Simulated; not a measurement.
**Al2O3 (R-3c): V_Al-V_O, q = 0**

Aim: the structure, spin and electronic states of V_Al-V_O in Al2O3 (R-3c) with charge 0. The model is a cell of 80 host atoms with 1 Al and 1 O taken out.

Method: plane-wave PAW DFT, PBEsol and LDA; relaxation and single points of a defect supercell.

## Step 1: Set-up

The cell holds 78 atoms: 31 Al and 47 O. Its edges and angles: a = 10.280 Å, b = 10.280 Å, c = 10.280 Å, α = 55.3°, β = 55.3°, γ = 55.3°. It derives from Al2O3 (space group R-3c). Nearest the centre at fractional (0.526, 0.352, 0.449): O17 at 2.13 Å, O46 at 2.19 Å, O25 at 2.24 Å, Al51 at 2.24 Å, O19 at 2.24 Å, Al40 at 2.47 Å, Al52 at 2.69 Å, O15 at 2.75 Å.

Known beforehand: the electronic dielectric constant, (3.30, 3.30, 3.26), and the static one, (9.72, 9.72, 11.81), computed on the host (DFPT, PBEsol).

The cell's shortest repeat is 9.5 Å.

The run is spin-polarised, with the moment locked to 1 μB.

## Step 2: Geometry, PBEsol

Each atom starts 0.05 Å or so off its site in a random direction. Forces are taken at one point at (¼, ¼, ¼). The electron count is odd, so at least one spin is unpaired; this run locks the moment at 1 μB.

q0_M1.relax/input.yaml

```yaml
crystal:
  lattice:
    - [4.77386743, 2.75619364, 8.67653806]
    - [-4.77386743, 2.75619364, 8.67653806]
    - [0.0, -5.51238729, 8.67653806]
  atoms:
    - { symbol: Al, position: [0.32396044, 0.32396044, 0.32396044] }
    - { symbol: Al, position: [0.07396044, 0.07396044, 0.07396044] }
    - { symbol: Al, position: [0.17603956, 0.17603956, 0.17603956] }
    - { symbol: O, position: [0.22207012, 0.02792988, 0.375] }
    - { symbol: O, position: [0.47207012, 0.125, 0.27792988] }
    - { symbol: O, position: [0.02792988, 0.375, 0.22207012] }
    - { symbol: O, position: [0.375, 0.22207012, 0.02792988] }
    - { symbol: O, position: [0.125, 0.27792988, 0.47207012] }
    - { symbol: O, position: [0.27792988, 0.47207012, 0.125] }
    - { symbol: Al, position: [0.32396044, 0.32396044, 0.82396044] }
    - { symbol: Al, position: [0.42603956, 0.42603956, 0.92603956] }
    - { symbol: Al, position: [0.07396044, 0.07396044, 0.57396044] }
    - { symbol: Al, position: [0.17603956, 0.17603956, 0.67603956] }
    - { symbol: O, position: [0.22207012, 0.02792988, 0.875] }
    - { symbol: O, position: [0.47207012, 0.125, 0.77792988] }
    - { symbol: O, position: [0.02792988, 0.375, 0.72207012] }
    - { symbol: O, position: [0.375, 0.22207012, 0.52792988] }
    - { symbol: O, position: [0.125, 0.27792988, 0.97207012] }
    - { symbol: O, position: [0.27792988, 0.47207012, 0.625] }
    - { symbol: Al, position: [0.32396044, 0.82396044, 0.32396044] }
    - { symbol: Al, position: [0.42603956, 0.92603956, 0.42603956] }
    - { symbol: Al, position: [0.07396044, 0.57396044, 0.07396044] }
    - { symbol: Al, position: [0.17603956, 0.67603956, 0.17603956] }
    - { symbol: O, position: [0.22207012, 0.52792988, 0.375] }
    - { symbol: O, position: [0.47207012, 0.625, 0.27792988] }
    - { symbol: O, position: [0.02792988, 0.875, 0.22207012] }
    - { symbol: O, position: [0.375, 0.72207012, 0.02792988] }
    - { symbol: O, position: [0.125, 0.77792988, 0.47207012] }
    - { symbol: O, position: [0.27792988, 0.97207012, 0.125] }
    - { symbol: Al, position: [0.32396044, 0.82396044, 0.82396044] }
    - { symbol: Al, position: [0.42603956, 0.92603956, 0.92603956] }
    - { symbol: Al, position: [0.07396044, 0.57396044, 0.57396044] }
    - { symbol: Al, position: [0.17603956, 0.67603956, 0.67603956] }
    - { symbol: O, position: [0.22207012, 0.52792988, 0.875] }
    - { symbol: O, position: [0.47207012, 0.625, 0.77792988] }
    - { symbol: O, position: [0.02792988, 0.875, 0.72207012] }
    - { symbol: O, position: [0.375, 0.72207012, 0.52792988] }
    - { symbol: O, position: [0.125, 0.77792988, 0.97207012] }
    - { symbol: O, position: [0.27792988, 0.97207012, 0.625] }
    - { symbol: Al, position: [0.82396044, 0.32396044, 0.32396044] }
    - { symbol: Al, position: [0.92603956, 0.42603956, 0.42603956] }
    - { symbol: Al, position: [0.57396044, 0.07396044, 0.07396044] }
    - { symbol: Al, position: [0.67603956, 0.17603956, 0.17603956] }
    - { symbol: O, position: [0.72207012, 0.02792988, 0.375] }
    - { symbol: O, position: [0.97207012, 0.125, 0.27792988] }
    - { symbol: O, position: [0.52792988, 0.375, 0.22207012] }
    - { symbol: O, position: [0.875, 0.22207012, 0.02792988] }
    - { symbol: O, position: [0.77792988, 0.47207012, 0.125] }
    - { symbol: Al, position: [0.82396044, 0.32396044, 0.82396044] }
    - { symbol: Al, position: [0.92603956, 0.42603956, 0.92603956] }
    - { symbol: Al, position: [0.57396044, 0.07396044, 0.57396044] }
    - { symbol: Al, position: [0.67603956, 0.17603956, 0.67603956] }
    - { symbol: O, position: [0.72207012, 0.02792988, 0.875] }
    - { symbol: O, position: [0.97207012, 0.125, 0.77792988] }
    - { symbol: O, position: [0.52792988, 0.375, 0.72207012] }
    - { symbol: O, position: [0.875, 0.22207012, 0.52792988] }
    - { symbol: O, position: [0.625, 0.27792988, 0.97207012] }
    - { symbol: O, position: [0.77792988, 0.47207012, 0.625] }
    - { symbol: Al, position: [0.82396044, 0.82396044, 0.32396044] }
    - { symbol: Al, position: [0.92603956, 0.92603956, 0.42603956] }
    - { symbol: Al, position: [0.57396044, 0.57396044, 0.07396044] }
    - { symbol: Al, position: [0.67603956, 0.67603956, 0.17603956] }
    - { symbol: O, position: [0.72207012, 0.52792988, 0.375] }
    - { symbol: O, position: [0.97207012, 0.625, 0.27792988] }
    - { symbol: O, position: [0.52792988, 0.875, 0.22207012] }
    - { symbol: O, position: [0.875, 0.72207012, 0.02792988] }
    - { symbol: O, position: [0.625, 0.77792988, 0.47207012] }
    - { symbol: O, position: [0.77792988, 0.97207012, 0.125] }
    - { symbol: Al, position: [0.82396044, 0.82396044, 0.82396044] }
    - { symbol: Al, position: [0.92603956, 0.92603956, 0.92603956] }
    - { symbol: Al, position: [0.57396044, 0.57396044, 0.57396044] }
    - { symbol: Al, position: [0.67603956, 0.67603956, 0.67603956] }
    - { symbol: O, position: [0.72207012, 0.52792988, 0.875] }
    - { symbol: O, position: [0.97207012, 0.625, 0.77792988] }
    - { symbol: O, position: [0.52792988, 0.875, 0.72207012] }
    - { symbol: O, position: [0.875, 0.72207012, 0.52792988] }
    - { symbol: O, position: [0.625, 0.77792988, 0.97207012] }
    - { symbol: O, position: [0.77792988, 0.97207012, 0.625] }
  host:
    repeats: [2, 2, 2]
    atoms:
      - { symbol: Al, position: [0.64792089, 0.64792089, 0.64792089] }
      - { symbol: Al, position: [0.85207911, 0.85207911, 0.85207911] }
      # ... 8 more atoms of the perfect host
basis:
  ecutwfc: 420
  xc_grid: 2
hamiltonian:
  xc: pbesol
kpoints:
  mp_grid: { grid: [1, 1, 1], shift: [0.25, 0.25, 0.25] }
magnetization:
  spin_polarized: true
  initial_magnetization: 1
  spin_locking: { lock_magnetization: hard }
scf:
  occupations: { method: fixed }
  max_iter: 60
output:
  forces: true
  charged_corrections:
    epsilon: [3.3, 3.3, 3.26]
    static_epsilon: [9.72, 9.72, 11.81]
    defect_position: [0.525524, 0.35206, 0.448988]
relax:
  f_tol: 0.02
  max_steps: 80
  random_displacement: { amplitude: 0.05, seed: 651 }
checkpoint:
  write: "../q0_M1.relax.run"
  compress: false
  write_wavefunctions: true
  write_every: 100000
```

The run is started by

```console
dft run input.yaml --threads 4 --pin off --max-ram 6594MiB --backend cpu --events-out ev --progress --plain --runs-dir out
```

Numbers of over 12 decimals in the logs are rounded to 6 here.

Output:

```text
[... repeated set-up lines and file paths are left out, and long positions are rounded to six places ...]
Engine: dft, aarch64-unknown-linux-gnu
Pseudopotentials: kind: paw
Pseudopotential: Al, paw, valence charge 3, recommended cutoff 420 eV (normal), Al.paw
Pseudopotential: O, paw, valence charge 6, recommended cutoff 420 eV (normal), O.paw
Functional definition: PBEsol
  exchange = pbesol_x
  correlation = pbesol_c
Crystal: 78 atoms, lattice volume = 684.980 Å³
Basis set: ecut = 420 eV, 13367 PW (Γ), exchange–correlation on 144×144×144 points (8 copies of the dense FFT grid, shifted against one another)
Bands: 266, of which v1, the nominal top of the filled ones, is band 188 counted from 1 (187 counted from 0)
Symmetry: 1 space group operations
k-points: 1
Non-local potential: Al, projectors of the file, l = 0: 2, l = 1: 2, l = 2: 1
Non-local potential: O, projectors of the file, l = 0: 2, l = 1: 2, l = 2: 1
PAW form: soft (Blöchl's): semilocal exchange-correlation on the pseudo side does not see the compensation charge
PAW frozen core: Al, regenerated for the run's functional, and the local potential with it (the file was generated under x = pbe(κ = 0.804, μ = 0.219515), c = pbe(β = 0.066725))
PAW frozen core: O, regenerated for the run's functional, and the local potential with it (the file was generated under x = pbe(κ = 0.804, μ = 0.219515), c = pbe(β = 0.066725))
PAW one-centre angular grid: Al, 110 points (default); XC on 64 Gauss nodes
PAW one-centre angular grid: O, 110 points (default); XC on 64 Gauss nodes
Initial density: superposition of atomic densities (chi_scale 0.1, normalization cell, long waves kept (reshape's long-wave potential 0.18 eV rms))
Starting moments: Σ|m| = 1 μB on 78 of 78 sites
Initial wavefunctions: pseudopotential atomic-orbital guess
Functional: x = pbesol(κ = 0.804, μ = 0.123457), c = pbesol(β = 0.046)
SCF iter   1: F=—  HF=-42757.381417 eV  |F-HF|=—  |Δ(HF+E_count)|=         —  Δρ=5.83e-2 (↑5.77e-2 ↓5.83e-2)  dr2=9.21e1  dr2_m=4.36e-1  M=1.000 μB ∫|m|=1.020 μB  β_m=0.30  ethr=3.10e-3  ⟨swp⟩=5.0  Hψ=1600  notcnv=0  defer=152
preconditioner: auto → Resta (q_TF=auto, 2.468 Å⁻¹)  ε∞=3.3  [insulator: Δε(μ)=0.122 eV  Ē_g=18.032 eV  n_scr=174 (ndim 8)  ℏωp=27.5 eV  f_vac=0.000  ε∞_Penn≈3.3]
spin=Collinear: Resta preconditioning applied to the charge; magnetization (m = ρ↑ − ρ↓) channel mixes plain (no charge-response kernel on spin).
SCF iter   2: F=—  HF=-42736.879406 eV  |F-HF|=—  |Δ(HF+E_count)|=    2.05e1  Δρ=3.49e-2 (↑2.86e-2 ↓3.49e-2)  dr2=2.67e1  dr2_m=6.99e-1  M=1.000 μB ∫|m|=1.044 μB  β_m=0.42  ethr=3.10e-3  ⟨swp⟩=2.5  Hψ=904  notcnv=0  defer=153
SCF iter   3: F=—  HF=-42732.822067 eV  |F-HF|=—  |Δ(HF+E_count)|=    4.06e0  Δρ=3.31e-2 (↑1.72e-2 ↓3.31e-2)  dr2=1.40e1  dr2_m=7.63e-1  M=1.000 μB ∫|m|=1.097 μB  β_m=0.37  ethr=3.10e-3  ⟨swp⟩=3.0  Hψ=778  notcnv=0  defer=152
SCF iter   4: F=—  HF=-42730.762022 eV  |F-HF|=—  |Δ(HF+E_count)|=    2.06e0  Δρ=2.00e-2 (↑1.09e-2 ↓2.00e-2)  dr2=4.37e0  dr2_m=3.54e-1  M=1.000 μB ∫|m|=1.087 μB  β_m=0.56  ethr=3.10e-3  ⟨swp⟩=2.0  Hψ=840  notcnv=0  defer=152
SCF iter   5: F=—  HF=-42730.643264 eV  |F-HF|=—  |Δ(HF+E_count)|=   1.19e-1  Δρ=1.95e-2 (↑8.08e-3 ↓1.95e-2)  dr2=4.59e0  dr2_m=3.82e-1  M=1.000 μB ∫|m|=1.130 μB  β_m=0.49  ethr=1.16e-3  ⟨swp⟩=3.0  Hψ=775  notcnv=0  defer=153
SCF iter   6: F=—  HF=-42730.419681 eV  |F-HF|=—  |Δ(HF+E_count)|=   2.24e-1  Δρ=2.18e-2 (↑3.67e-3 ↓2.18e-2)  dr2=5.11e0  dr2_m=5.60e-1  M=1.000 μB ∫|m|=1.116 μB  β_m=0.46  ethr=1.16e-3  ⟨swp⟩=2.0  Hψ=626  notcnv=0  defer=153
SCF iter   7: F=—  HF=-42730.181054 eV  |F-HF|=—  |Δ(HF+E_count)|=   2.39e-1  Δρ=1.29e-2 (↑1.21e-3 ↓1.29e-2)  dr2=1.62e0  dr2_m=2.43e-1  M=1.000 μB ∫|m|=1.157 μB  β_m=0.34  ethr=1.16e-3  ⟨swp⟩=2.0  Hψ=485  notcnv=0  defer=151
SCF iter   8: F=—  HF=-42730.137436 eV  |F-HF|=—  |Δ(HF+E_count)|=   4.36e-2  Δρ=1.15e-2 (↑1.00e-3 ↓1.15e-2)  dr2=1.25e0  dr2_m=2.03e-1  M=1.000 μB ∫|m|=1.154 μB  β_m=0.67  ethr=4.33e-4  ⟨swp⟩=1.0  Hψ=466  notcnv=0  defer=149
SCF iter   9: F=—  HF=-42730.070792 eV  |F-HF|=—  |Δ(HF+E_count)|=   6.66e-2  Δρ=7.71e-3 (↑5.92e-4 ↓7.71e-3)  dr2=5.93e-1  dr2_m=8.55e-2  M=1.000 μB ∫|m|=1.159 μB  β_m=0.80  ethr=3.33e-4  ⟨swp⟩=2.0  Hψ=386  notcnv=0  defer=148
SCF iter  10: F=—  HF=-42730.055603 eV  |F-HF|=—  |Δ(HF+E_count)|=   1.52e-2  Δρ=1.11e-2 (↑6.26e-4 ↓1.11e-2)  dr2=1.00e0  dr2_m=1.99e-1  M=1.000 μB ∫|m|=1.166 μB  β_m=0.57  ethr=1.58e-4  ⟨swp⟩=2.0  Hψ=473  notcnv=0  defer=149
SCF iter  11: F=—  HF=-42730.047564 eV  |F-HF|=—  |Δ(HF+E_count)|=   8.04e-3  Δρ=6.04e-3 (↑3.14e-4 ↓6.04e-3)  dr2=3.03e-1  dr2_m=5.96e-2  M=1.000 μB ∫|m|=1.180 μB  β_m=0.79  ethr=1.58e-4  ⟨swp⟩=1.0  Hψ=466  notcnv=0  defer=148
SCF iter  12: F=—  HF=-42730.047551 eV  |F-HF|=—  |Δ(HF+E_count)|=   1.34e-5  Δρ=4.19e-3 (↑3.50e-4 ↓4.19e-3)  dr2=1.45e-1  dr2_m=2.81e-2  M=1.000 μB ∫|m|=1.203 μB  β_m=0.57  ethr=8.07e-5  ⟨swp⟩=2.0  Hψ=394  notcnv=0  defer=150
SCF iter  13: F=—  HF=-42730.051168 eV  |F-HF|=—  |Δ(HF+E_count)|=   3.62e-3  Δρ=5.89e-3 (↑2.04e-4 ↓5.89e-3)  dr2=3.07e-1  dr2_m=5.46e-2  M=1.000 μB ∫|m|=1.214 μB  β_m=0.44  ethr=3.86e-5  ⟨swp⟩=2.0  Hψ=390  notcnv=0  defer=149
[...]
SCF iter  22: F=-42730.044381 eV  HF=-42730.044381 eV  |F-HF|=5.15e-9  |Δ(HF+E_count)|=   1.90e-8  Δρ=2.04e-6 (↑1.71e-6 ↓2.04e-6)  dr2=4.04e-8  dr2_m=1.09e-8  M=1.000 μB ∫|m|=1.231 μB  ethr=3.44e-10  ⟨swp⟩=2.5  Hψ=832  notcnv=0
SCF 1 converged in 22 iterations: F = -42730.044381 eV  dr2 = 4.04e-8
  greatest PAW one-centre occupation: 0.866 electrons in one spin orbital (limit 2), on the O atom at site 18 (counted from 0), in its partial waves of l = 0
relax step   1: F+E_penalty+E_count = -42730.04438072 eV  Δ(F+E_penalty+E_count) = +0.000e0 eV  max|allowed force component| = 4.316e0 eV/Å  Δτ_max = 0.0000 Å  (22 SCF iters, dr2 threshold 1.00e-5 eV, accepted)
[...]
relax step   2: F+E_penalty+E_count = -42733.43471267 eV  Δ(F+E_penalty+E_count) = -3.390e0 eV  max|allowed force component| = 2.630e0 eV/Å  Δτ_max = 0.1511 Å  (15 SCF iters, dr2 threshold 1.00e-4 eV, accepted)
relax step   3: F+E_penalty+E_count = -42734.91176629 eV  Δ(F+E_penalty+E_count) = -1.477e0 eV  max|allowed force component| = 6.453e-1 eV/Å  Δτ_max = 0.1950 Å  (14 SCF iters, dr2 threshold 1.00e-4 eV, accepted)
relax step   4: F+E_penalty+E_count = -42735.23779210 eV  Δ(F+E_penalty+E_count) = -3.260e-1 eV  max|allowed force component| = 2.663e-1 eV/Å  Δτ_max = 0.1314 Å  (13 SCF iters, dr2 threshold 2.60e-5 eV, accepted)
relax step   5: F+E_penalty+E_count = -42735.26080310 eV  Δ(F+E_penalty+E_count) = -2.301e-2 eV  max|allowed force component| = 7.304e-2 eV/Å  Δτ_max = 0.0232 Å  (12 SCF iters, dr2 threshold 4.43e-6 eV, accepted)
relax step   6: F+E_penalty+E_count = -42735.26215221 eV  Δ(F+E_penalty+E_count) = -1.349e-3 eV  max|allowed force component| = 3.905e-2 eV/Å  Δτ_max = 0.0040 Å  (12 SCF iters, dr2 threshold 4.01e-7 eV, accepted)
[...]
relax step   7: F+E_penalty+E_count = -42735.26249632 eV  Δ(F+E_penalty+E_count) = -3.441e-4 eV  max|allowed force component| = 1.814e-2 eV/Å  Δτ_max = 0.0033 Å  (13 SCF iters, accepted)
NSCF: frozen V_eff on 1 k-points
the band table was solved once a step of the walk had ended and its energy, with any forces and stress, was formed, with the checks that follow a solve (2793 applications of the Hamiltonian). They found nothing against the state; [...]
SCF converged after 13 iterations
Stability checked in part: among states of this total moment the steps that led to this state did not find it unstable. No probe was made; neither looks for a lower state of another moment (fixed_total_moment; see scf.lower_state_search)
Magnetization: 1.0000 μB (188.0000 up, 187.0000 down)
Absolute magnetization: 1.0895 μB (∫|ρ↑−ρ↓|, with the PAW one-centre terms)
Spin contamination: 0.0016 ħ² per cell (⟨S²⟩ above its minimum at these occupations)
Per-site moments (μB) at R_I (Å): [(-0.000385622, 0.764122), (-5.979622312202954e-5, 0.760733), (-3.485422906745543e-6, 0.758335), [... 75 left out ...]
Free energy (F): -42735.262496 eV
Harris-Foulkes:  -42735.262496 eV  (|F-HF|=2.15e-9)
Internal energy: -42735.262496 eV  (E = F + TS)
E sigma→0 (E₀):  -42735.262496 eV
Fermi energy:    7.655033 (↑ 7.525314, ↓ 7.655033) eV
--- Per-component energies (eV) ---
  E_band       = 317.728691
  E_kinetic    = 9213.191774
  E_local      = -16296.889134  (includes V_loc(G=0)·N_el)
  E_nonlocal   = 2558.412494
  E_hartree    = 6038.080136
  E_xc         = -4727.448617
  E_vxc        = -5408.504567  (∫ρ·V_xc dr)
  E_paw        = -21287.131379  (= ΣΔE_a)
  E_vpaw       = -1824.760558  (= ΣTr[D̂ρ^β])
  E_aug_tail   = 0.118456  (compensation charges beyond the density's cutoff)
  E_ewald      = -18235.848069
  E_core_change = 2.251842  (= ΣΔE_core)
  E_smearing   = -0.000000  (= −TS)
  E_closure    = -0.000000  (closes the sum)
  Σ components = -42735.262496   (vs F -42735.262496, Δ=0.00e0)
--- Forces (eV/Å), atoms counted from 1 ---
  atom   1  Al    -0.00624982     0.00135953    -0.00776645
  atom   2  Al     0.00067756    -0.00050474     0.00273712
  [... 12 atoms left out ...]
  atom  15  O     -0.00116353    -0.00626556    -0.00305075
  [... 1 atom left out ...]
  atom  17  O      0.00430686    -0.00377778     0.00292943
  [... 1 atom left out ...]
  atom  19  O     -0.00295709    -0.00054366     0.00385574
  [... 4 atoms left out ...]
  atom  24  O     -0.00140536     0.00007045     0.00280288
  atom  25  O     -0.00560435     0.00143968     0.00015964
  [... 14 atoms left out ...]
  atom  40  Al    -0.00037697    -0.00485773     0.01525642
  [... 5 atoms left out ...]
  atom  46  O      0.00426308     0.00355958     0.00417010
  [... 1 atom left out ...]
  atom  48  O     -0.00343688     0.00196272    -0.00361278
  [... 2 atoms left out ...]
  atom  51  Al     0.00468244    -0.00931753     0.01813786
  atom  52  Al    -0.00292367     0.00745845    -0.00651280
  [... 26 atoms left out ...]
  max |Σ_I F_I| component: 1.32e-5 eV/Å
--- Band table (eV) ---
  k-point 0 ↑: bands = ["-11.9285", "-11.4101", "-11.1322", "-10.9738", [... 258 left out ...] "20.1027", "20.1404", "20.1707", "20.1975"]
  k-point 0 ↓: bands = ["-11.9154", "-11.3984", "-11.1263", "-10.9643", [... 258 left out ...] "20.1119", "20.1480", "20.1799", "20.2039"]
--- Relaxed structure (7 steps of the walk, 7 accepted, 0 SCFs on fresh bases) ---
  F+E_penalty+E_count = -42735.26249632 eV   max|allowed force component| = 1.814e-2 eV/Å
  atoms:
    - { symbol: Al, position: [0.332919, 0.331454, 0.331436] }
    - { symbol: Al, position: [0.074170, 0.075562, 0.072137] }
    [... 12 atoms left out ...]
    - { symbol: O, position: [0.477344, 0.130368, 0.765585] }
    [... 1 atom left out ...]
    - { symbol: O, position: [0.373661, 0.207959, 0.533787] }
    [... 1 atom left out ...]
    - { symbol: O, position: [0.262099, 0.479455, 0.637352] }
    [... 4 atoms left out ...]
    - { symbol: O, position: [0.207541, 0.532490, 0.371213] }
    - { symbol: O, position: [0.476847, 0.641236, 0.261378] }
    [... 14 atoms left out ...]
    - { symbol: Al, position: [0.850741, 0.333587, 0.303716] }
    [... 5 atoms left out ...]
    - { symbol: O, position: [0.534963, 0.369043, 0.213826] }
    [... 1 atom left out ...]
    - { symbol: O, position: [0.781022, 0.469614, 0.125457] }
    [... 2 atoms left out ...]
    - { symbol: Al, position: [0.560179, 0.063762, 0.580850] }
    - { symbol: Al, position: [0.679974, 0.166904, 0.693521] }
    [... 26 atoms left out ...]
```

It took 2.8 min on 4 threads of Arm Neoverse V2, shared host; peak memory 2.2 GiB.

Step by step:

| step | energy less that of the first step (eV) | largest force component (eV/Å) |
| --- | --- | --- |
| 1 | 0.0000 | 4.3155 |
| 2 | -3.3903 | 2.6300 |
| 3 | -4.8674 | 0.6453 |
| 4 | -5.1934 | 0.2663 |
| 5 | -5.2164 | 0.0730 |
| 6 | -5.2178 | 0.0390 |
| 7 | -5.2181 | 0.0181 |

The atoms that moved most (Å, from the sites as typed, ahead of the random displacement, the mean shift of all atoms taken out):

| atom | dx | dy | dz | length |
| --- | --- | --- | --- | --- |
| Al40 | 0.079 | 0.207 | 0.137 | 0.261 |
| Al1 | 0.004 | -0.001 | 0.204 | 0.204 |
| Al51 | -0.020 | -0.109 | -0.151 | 0.188 |
| Al52 | 0.060 | -0.116 | 0.103 | 0.166 |
| O25 | -0.057 | 0.144 | 0.036 | 0.159 |
| O24 | -0.094 | -0.011 | -0.123 | 0.155 |
| O19 | -0.113 | -0.096 | 0.031 | 0.152 |
| Al61 | 0.010 | -0.131 | -0.010 | 0.132 |

The largest force component ends at 0.0181 eV/Å, within the tolerance of 0.02 eV/Å. The energy fell by 5.22 eV, counted from the randomly displaced start.

The atoms nearest to the centre after the run:

| atom | distance (Å) |
| --- | --- |
| O17 | 2.237 |
| O46 | 2.271 |
| Al51 | 2.351 |
| O19 | 2.384 |
| O25 | 2.386 |
| O15 | 2.654 |
| Al40 | 2.714 |
| Al52 | 2.850 |
| O55 | 2.863 |

[end of part 1 of 2]

[Logs are printed without paths, hosts, clocks, repeated set-up lines and the standing remarks that a program may print on its own settings, such as how far it seeks lower states.]

[Hosts, paths, dates, database ids (printed as entryN), source tags and the programs' standing remarks are cut or masked in the printed files.]

[A defect's name tells the site on which it was built; relaxed atoms can leave that site.]

[For some hosts the program warned that the k-mesh of the response run may be too coarse for force constants and the static dielectric constant; such warnings are not shown here.]
